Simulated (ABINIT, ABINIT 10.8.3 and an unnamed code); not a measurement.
# Rb2Te (Fm-3m): Bethe-Salpeter spectra with ABINIT

Wanted: excitons and ε₂ of Rb2Te (Fm-3m), with cost.

Calculated with ABINIT 10.8.3 and the unnamed code; LDA and many-body steps on it, plane waves.

**1. Starting point**

Symmetry: Fm-3m, No. 225, cubic system. The conventional cell has a = 8.562 Å, b = 8.562 Å, c = 8.562 Å, α = 90.00°, β = 90.00°, γ = 90.00°. Nearest to Rb lie 4 Te at 3.71 Å. Nearest to Te lie 8 Rb at 3.71 Å. Farther neighbours and most contacts between anions are not listed.

The cell and positions are those that the Materials Project relaxed with its own functionals (PBE, PBE+U or r2SCAN), kept fixed. Spin-orbit coupling is left out unless a step names it.

**2. Empty states on the mesh, 2×2×2 mesh, 140 bands**

This step: ABINIT 10.8.3; DFT, LDA, plane waves, norm-conserving pseudopotentials.

The sums over transitions need many empty states on a uniform mesh; this step solves for them.

Input file run.abi:

```
acell 3*1.0 Angstrom
rprim 
  -0.000000000000 4.281104429000 4.281104429000
  4.281104429000 -0.000000000000 4.281104429000
  4.281104429000 4.281104429000 -0.000000000000
ntypat 2
znucl 37 52
natom 3
typat 1 1 2
xred 
  0.250000000000 0.250000000000 0.250000000000
  0.750000000000 0.750000000000 0.750000000000
  0.000000000000 0.000000000000 0.000000000000
pp_dirpath "pseudos"
pseudos "Rb.upf, Te.upf"
ecut 39
ngkpt 2 2 2
nshiftk 1
shiftk 0 0 0
kptopt 1
chksymbreak 0
iscf -2
irdden 1
istwfk *1
nband 140
nbdbuf 12
tolwfr 1e-09
nstep 60
prtvol 0
indata_prefix "in"
outdata_prefix "out"
tmpdata_prefix "tmp"
```

Started as:

```
$ OMP_NUM_THREADS=1 mpirun -n 3 abinit run.abi > log
```

Numbers of over 12 decimals in the logs are rounded to 6 here.

The log of the run:

```text
.Version 10.8.3 of ABINIT. v10.8.2 released Aug 2026.

 Symmetries : space group Fm -3 m (#225); Bravais cF (face-center cubic)
[... echo of the input left out ...]
== DATASET  1 ==================================================================
-   mpi_nproc: 3, omp_nthreads: 1 (-1 if OMP is not activated)

--- !DatasetInfo
iteration_state: {dtset: 1, }
dimensions: {natom: 3, nkpt: 3, mband: 140, nsppol: 1, nspinor: 1, nspden: 1, mpw: 12339, }
cutoff_energies: {ecut:  39.0, pawecutdg:  -1.0, }
[...]
1.44642    1.44642    1.46636    1.47470    1.47470    1.47470    1.47479    1.47479
   1.49506    1.49506    1.49506    1.56071    1.56071    1.56071    1.58999    1.59012
   1.59031    1.59111    1.59126    1.59136
 prteigrs : prtvol=0 or 1, do not print more k-points.

== END DATASET(S) ==============================================================
================================================================================

 -outvars: echo values of variables after computation  --------
            nband         140
             nkpt           3
          spgroup         225
 [... the other variables as echoed above ...]

 Calculation completed.
```

Elapsed: 65 s, on 3 MPI ranks of Intel Xeon Platinum 8488C (Sapphire Rapids), shared host; peak memory 0.48 GiB.

This step gave:

```yaml
gap: 1.648 eV
k_of_the_valence_top: 0.5, 0.5, 0
k_of_the_conduction_bottom: 0, 0, 0
least_direct_gap: 1.851 eV
k_points_computed: 3
lowest_point_of_the_top_converged_band_above_the_valence_top: 39.79 eV
```

On this mesh the gap is 1.648 eV.

The density comes from a self-consistent run that is not shown.

**3. Screening, 2×2×2 mesh, 128 bands, screening to 98 eV**

The RPA dielectric matrix is built and inverted for each q.

This step: RPA screening on LDA, plane waves, norm-conserving pseudopotentials.

Edit run.abi of step 2 so:

```diff
@@ -21,10 +21,11 @@
 chksymbreak 0
-iscf -2
-irdden 1
 istwfk *1
-nband 140
-nbdbuf 12
-tolwfr 1e-09
-nstep 60
-prtvol 0
+occopt 1
+irdwfk 1
+optdriver 3
+nband 128
+ecuteps 3.6
+inclvkb 2
+awtr 1
+symchi 1
 indata_prefix "in"
```

Started as:

```
$ OMP_NUM_THREADS=1 mpirun -n 4 abinit run.abi > log
```

The log of the run:

```text
.Version 10.8.3 of ABINIT. v10.8.2 released Aug 2026.

 Symmetries : space group Fm -3 m (#225); Bravais cF (face-center cubic)
[... echo of the input left out ...]
== DATASET  1 ==================================================================
-   mpi_nproc: 4, omp_nthreads: 1 (-1 if OMP is not activated)

--- !DatasetInfo
iteration_state: {dtset: 1, }
dimensions: {natom: 3, nkpt: 3, mband: 128, nsppol: 1, nspinor: 1, nspden: 1, mpw: 12339, }
cutoff_energies: {ecut:  39.0, pawecutdg:  -1.0, }
[...]
--------------------------------------------------------------------------------
[... chi0 elements left out ...]
 For q-point:  0.000010 0.000020 0.000030
  dielectric constant =   4.5652
  dielectric constant without local fields =   5.7168

  Average fulfillment of the sum rule on Im[epsilon] for q-point    1 :     53.45  [%]
[... wings left out ...]
  q-point number  2        q = ( 0.500000, 0.000000, 0.000000) [r.l.u.]
--------------------------------------------------------------------------------
[... chi0 elements left out ...]
  Average fulfillment of the sum rule on Im[epsilon] for q-point    2 :     58.35  [%]

 [... 1 further q-points ...]
```

It took 21 s on 4 MPI ranks; peak memory 1.6 GiB; 82 s of CPU time.

Numbers from this step:

- ε∞ with local fields, on this mesh, along the program's q direction: 4.565
- the same without local fields: 5.717
- plasma frequency: 19.21 eV
- plane waves in the screening matrix: 331

Local fields lower ε∞ by 20 %. On a Γ-centred mesh this coarse the value itself is usually too large, while a short band sum pulls it down.

**4. Self-energy, 2×2×2 mesh, 128 bands, screening to 98 eV**

The self-energy is evaluated for the states that the input lists, and the levels follow from it, in one-shot runs by the linearised quasiparticle equation.

This step: G0W0 on LDA, plane waves, norm-conserving pseudopotentials.

Edit run.abi of step 3 so:

```diff
@@ -24,8 +24,17 @@
 irdwfk 1
-optdriver 3
+optdriver 4
 nband 128
+gwcalctyp 0
+ecutsigx 39
+symsigma 1
+nkptgw 2
+kptgw 
+  0.5000000000 0.5000000000 0.0000000000
+  0.0000000000 0.0000000000 0.0000000000
+bdgw 
+  20 23
+  19 24
 ecuteps 3.6
-inclvkb 2
-awtr 1
-symchi 1
+irdscr 1
+ppmodel 1
 indata_prefix "in"
```

The log of the run:

```text
.Version 10.8.3 of ABINIT. v10.8.2 released Aug 2026.

 Symmetries : space group Fm -3 m (#225); Bravais cF (face-center cubic)
[... echo of the input left out ...]
== DATASET  1 ==================================================================
-   mpi_nproc: 4, omp_nthreads: 1 (-1 if OMP is not activated)

--- !DatasetInfo
iteration_state: {dtset: 1, }
dimensions: {natom: 3, nkpt: 3, mband: 128, nsppol: 1, nspinor: 1, nspden: 1, mpw: 12339, }
cutoff_energies: {ecut:  39.0, pawecutdg:  -1.0, }
[...]
Band     E0 <VxcDFT>   SigX SigC(E0)      Z dSigC/dE  Sig(E)    E-E0       E
[...]
23   4.592  -7.471  -3.104  -2.946   0.824  -0.213  -6.299   1.172   5.764
       24   4.592  -7.471  -3.104  -2.946   0.824  -0.213  -6.299   1.172   5.764

== END DATASET(S) ==============================================================
================================================================================

 -outvars: echo values of variables after computation  --------
           etotal      0.0000000000E+00
            nband         128
             nkpt           3
          spgroup         225
 [... the other variables as echoed above ...]

 Calculation completed.
```

Wall time 11 s (4 MPI ranks); peak memory 1.5 GiB; 44 s of CPU time.

Numbers from this step:

```
G0W0 gap on the points computed              : 2.862 eV
starting gap on the mesh                     : 1.648 eV
k of the valence top                         : 0.5, 0.5, 0
k of the conduction bottom                   : 0, 0, 0
least direct G0W0 gap on the computed points : 3.07 eV
```

The gap on the mesh goes from 1.65 eV to 2.86 eV, a correction of +1.21 eV.

The gap opens by 1.214 eV; the next steps shift the empty bands rigidly by 1.214 eV.

**5. Excitons**

Light makes an electron and a hole together. The Bethe-Salpeter equation adds their screened attraction and their exchange, in a window of bands around the gap.

This step: Bethe-Salpeter equation on LDA with a scissors shift, plane waves, norm-conserving pseudopotentials.

Edit run.abi of step 4 so:

```diff
@@ -24,17 +24,17 @@
 irdwfk 1
-optdriver 4
-nband 128
-gwcalctyp 0
-ecutsigx 39
-symsigma 1
-nkptgw 2
-kptgw 
-  0.5000000000 0.5000000000 0.0000000000
-  0.0000000000 0.0000000000 0.0000000000
-bdgw 
-  20 23
-  19 24
+optdriver 99
+bs_calctype 1
+mbpt_sciss 1.214 eV
+bs_loband 19
+nband 30
+bs_exchange_term 1
+bs_coulomb_term 11
+bs_coupling 0
+bs_algorithm 1
+bs_freq_mesh 0 9 0.05 eV
+zcut 0.15 eV
 ecuteps 3.6
+ecutwfn 19.5
+inclvkb 2
 irdscr 1
-ppmodel 1
 indata_prefix "in"
```

The log of the run:

```text
.Version 10.8.3 of ABINIT. v10.8.2 released Aug 2026.

 Symmetries : space group Fm -3 m (#225); Bravais cF (face-center cubic)
[... echo of the input left out ...]
== DATASET  1 ==================================================================
-   mpi_nproc: 4, omp_nthreads: 1 (-1 if OMP is not activated)

--- !DatasetInfo
iteration_state: {dtset: 1, }
dimensions: {natom: 3, nkpt: 3, mband: 30, nsppol: 1, nspinor: 1, nspden: 1, mpw: 4360, }
cutoff_energies: {ecut:  19.5, pawecutdg:  -1.0, }
electrons: {nelect:   4.20000000E+01, charge:   0.00000000E+00, occopt:   1.00000000E+00, tsmear:   1.00000000E-02, }

 Exciton: Calculation of dielectric properties by solving the Bethe-Salpeter equation
 in frequency domain and reciprocal space on a transitions basis set.
 Based on a program developed by L. Reining, V. Olevano, F. Sottile,
 S. Albrecht, and G. Onida. Incorporated in ABINIT by M. Giantomassi.

.Using double precision arithmetic ; gwpc =  8

[... cell and pseudopotentials left out ...]
--------------------------------------------------------------------------------

 ==== K-mesh for the wavefunctions ====
 Number of points in the irreducible wedge :     3
[... list of points left out ...]
 Together with 48 symmetry operations and time-reversal symmetry
 yields     8 points in the full Brillouin Zone.

 ==== Q-mesh for the screening function ====
 Number of points in the irreducible wedge :     3
[... list of points left out ...]
 Together with 48 symmetry operations and time-reversal symmetry
 yields     8 points in the full Brillouin Zone.

 vcoul_init : cutoff-mode = AUXILIARY_FUNCTION
 q-points for optical limit:   1
     1)      0.000010    0.000020    0.000030
 setmesh: FFT mesh size selected  =    36x   36x   36
          total number of points  =        46656

 ==== Fundamental parameters for the solution of the Bethe-Salpeter equation: ====
 Algorithm: Direct diagonalization.
 Dimension of the v, W matrices,  npweps  = 331
 Cutoff for the wavefunctions,    npwwfn  = 4285
 Number of k-points in the IBZ,   nkibz   = 3
 Highest empty band included,     nband   = 30
 === Spin UP ===
 Number of resonant transitions          216
 Lowest occupied state                   19
 Highest occupied state                  21
 Lowest unoccupied state                 22
 Highest unoccupied state                30
 Minimum frequency [eV]           Emin    =   0.00
 Maximum frequency [eV]           Emax    =   9.00
 Frequency step [eV]              dE      =   0.05
 Lorentzian broadening [eV]       eta     =   0.15
 RPA L0 with KS energies and KS wavefunctions
 Scissors operator energy [eV] =          1.21
 Local fields effects (v term) included
 Excitonic effects (W term) included
 Full W_GG' included
 W is read from an external SCR file
 Resonant-only calculation (Hermitian case)

 Calculating epsilon_Macro(q-->0,w), along the following directions:
 q = (  1.486771  0.000000  0.000000) [r.l.u.]
 q = (  0.000000  1.486771  0.000000) [r.l.u.]
 q = (  0.000000  0.000000  1.486771) [r.l.u.]
 q = (  0.000000  1.287582  1.287582) [r.l.u.]
 q = (  1.287582  0.000000  1.287582) [r.l.u.]
 q = (  1.287582  1.287582  0.000000) [r.l.u.]
 Number of electrons calculated from density =   41.8340; Expected =   42.0000
 average of density, n =  0.039504
 r_s =    1.8215
 omega_plasma =   19.1723 [eV]

. Writing resonant excitonic Hamiltonian on file out_BSR; file size=   0.00 [Gb].
 Direct diagonalization of the resonant excitonic Hamiltonian, Matrix size= 216
. Using LAPACK sequential version.
 Excitonic eigenvalues in eV up to n=   32
   2.35596   2.35806   2.35808   3.29955   3.36436   3.36446   3.40782   3.40783
   3.43788   4.02002   4.03067   4.03125   4.06474   4.11242   4.11278   4.15871
   4.18118   4.24405   4.26323   4.26324   4.34925   4.35438   4.35509   4.39052
   4.39333   4.42119   4.43688   4.44394   4.48865   4.48976   4.49177   4.64584

 First excitonic eigenvalue=    2.36 [eV]
 Last  excitonic eigenvalue=    8.13 [eV]

 GW  direct gap       3.07  0.00 [eV]
 EXC direct gap       2.36  0.00 [eV]
 EXC binding energy   0.71  0.00 [eV]

 Excitonic eigenvalues up to the GW energy gap [eV]
  1 (  2.36  0.00)
  2 (  2.36  0.00)
  3 (  2.36  0.00)

 Macroscopic dielectric function:
 omega [eV] <KS_RPA_nlf>  <GW_RPA_nlf>  <BSE>
   0.0000   5.1378   0.0000   3.9568   0.0000   4.5744   0.0000
   0.0500   5.1392   0.0090   3.9572   0.0025   4.5753   0.0055
   0.1000   5.1436   0.0180   3.9585   0.0050   4.5780   0.0110
   0.1500   5.1510   0.0271   3.9606   0.0076   4.5825   0.0165
   0.2000   5.1613   0.0365   3.9635   0.0101   4.5888   0.0221
   0.2500   5.1748   0.0461   3.9673   0.0127   4.5970   0.0278
   0.3000   5.1914   0.0560   3.9719   0.0153   4.6071   0.0337
   0.3500   5.2113   0.0663   3.9774   0.0179   4.6192   0.0397
   0.4000   5.2346   0.0772   3.9838   0.0206   4.6332   0.0458
   0.4500   5.2616   0.0886   3.9910   0.0233   4.6493   0.0523

 Writing KS-RPA macroscopic dielectric function without local fields to file: out_RPA_NLF_MDF
 Writing GW-RPA macroscopic dielectric function without local fields to file: out_GW_NLF_MDF
 Writing EXC Macroscopic dielectric function to file: out_EXC_MDF

== END DATASET(S) ==============================================================
================================================================================

 -outvars: echo values of variables after computation  --------
           etotal      0.0000000000E+00
            nband          30
             nkpt           3
          spgroup         225
 [... the other variables as echoed above ...]

 Calculation completed.
```

The job ended after 7.3 s (4 MPI ranks; peak memory 0.58 GiB; 28 s of CPU time).

Numbers from this step:

```
direct gap of the transition levels                            : 3.066 eV
transitions in the window                                      : 216
first strong exciton (over a fiftieth of the strongest listed) : 2.356 eV
lowest state                                                   : 2.356 eV
binding of the lowest state below the direct gap               : 0.7096 eV
Coulomb term of one mesh cell                                  : 0.8304 eV
```

The binding is 0.85 times the screened Coulomb term of one mesh cell (0.83 eV), so it is not shown settled.

The lowest state lies at 2.356 eV, 0.710 eV under the direct gap.

Lines within 3 meV are set at the lowest of them, and the highest group, which the list may cut short, is left out. Exciton lines, with heights relative to the strongest:

```
position (eV)  lines merged  oscillator strength, relative
        2.356             3                            100
        3.300             1                            0.0
        3.364             2                            1.7
        3.408             2                            2.7
        3.438             1                            1.9
        4.020             1                            0.0
        4.031             2                             15
        4.065             1                             20
        4.112             2                            2.1
```

The ε₂ has structure finer than the step of the table below, so its rows give means over 0.2 eV, whole bins alone (the curve runs from 0 to 9 eV). Peaks (eV: height): BSE 2.35: 12.3, 4.30: 9.75, 6.80: 6.16, 8.10: 5.64; no electron-hole interaction 3.05: 9.42, 4.85: 15.9, 7.40: 6.19; Kohn-Sham, no shift 1.85: 9.50, 3.65: 15.9, 6.20: 6.19.

Mean over the three Cartesian directions of q; broadening 0.15 eV; transition window only. Limits: finite bands, cutoff and mesh; no spin-orbit coupling; coarse k mesh; exciton not shown settled in the k mesh. Table of ε₂ by photon energy; means over each step:

```
photon energy (eV)     BSE  no electron-hole interaction  Kohn-Sham, no shift
               0.2  0.0222                        0.0101               0.0367
               0.4  0.0460                        0.0206               0.0776
               0.6  0.0735                        0.0320                0.129
               0.8   0.108                        0.0447                0.201
               1.0   0.153                        0.0594                0.316
               1.2   0.218                        0.0773                0.532
               1.4   0.322                        0.0998                 1.04
               1.6   0.508                         0.130                 2.77
               1.8   0.905                         0.172                 7.81
               2.0    2.02                         0.235                 5.22
               2.2    6.35                         0.340                 1.82
               2.4    10.4                         0.541                 1.07
               2.6    3.85                          1.01                 1.11
               2.8    1.54                          2.58                 1.81
               3.0   0.988                          7.54                 1.75
               3.2    1.02                          5.65                 2.23
               3.4    1.45                          1.95                 5.36
               3.6    1.44                          1.11                 13.7
               3.8    2.40                          1.10                 11.1
               4.0    5.90                          1.78                 4.67
               4.2    8.54                          1.78                 3.19
               4.4    8.15                          2.15                 3.08
               4.6    3.85                          4.97                 4.06
               4.8    3.67                          13.3                 2.40
               5.0    3.80                          11.7                 1.54
               5.2    1.82                          4.91                 1.70
               5.4    1.15                          3.26                0.999
               5.6   0.924                          3.03                0.841
               5.8    1.11                          4.06                 1.21
               6.0   0.791                          2.55                 2.92
               6.2   0.793                          1.54                 5.64
               6.4    1.35                          1.73                 3.82
               6.6    3.34                          1.04                 4.42
               6.8    5.60                         0.840                 3.07
               7.0    3.13                          1.16                 1.63
               7.2    2.41                          2.72                 1.92
               7.4    3.29                          5.62                 2.27
               7.6    2.60                          3.91                0.925
               7.8    2.36                          4.37                0.423
               8.0    4.50                          3.24                0.258
               8.2    4.05                          1.67                0.181
               8.4    1.40                          1.86                0.138
               8.6   0.621                          2.34                0.110
               8.8   0.361                         0.995               0.0906
```

(Continued in part 2 of 3.)

[Paths, hosts, dates, memory and timing lines, banners, echoed tables and standing remarks are left out of the program output.]

[Logs are printed without paths, hosts, clocks, repeated set-up lines and the standing remarks that a program may print on its own settings, such as how far it seeks lower states.]

[Runs of the session that timed out or met a known fault of the program may be left out.]

[Hosts, paths, dates, database ids (printed as entryN), source tags and the programs' standing remarks are cut or masked in the printed files.]

[G0W0 gaps are taken among the corrected bands and points alone; a level outside them can change the order at an edge.]

[Where the unnamed code stands beside ABINIT at settings called matched, ABINIT's density can come from a denser mesh and the files from another edition; pairs whose starting gaps differed by over 0.03 eV were left out, so agreement reads better than it is.]
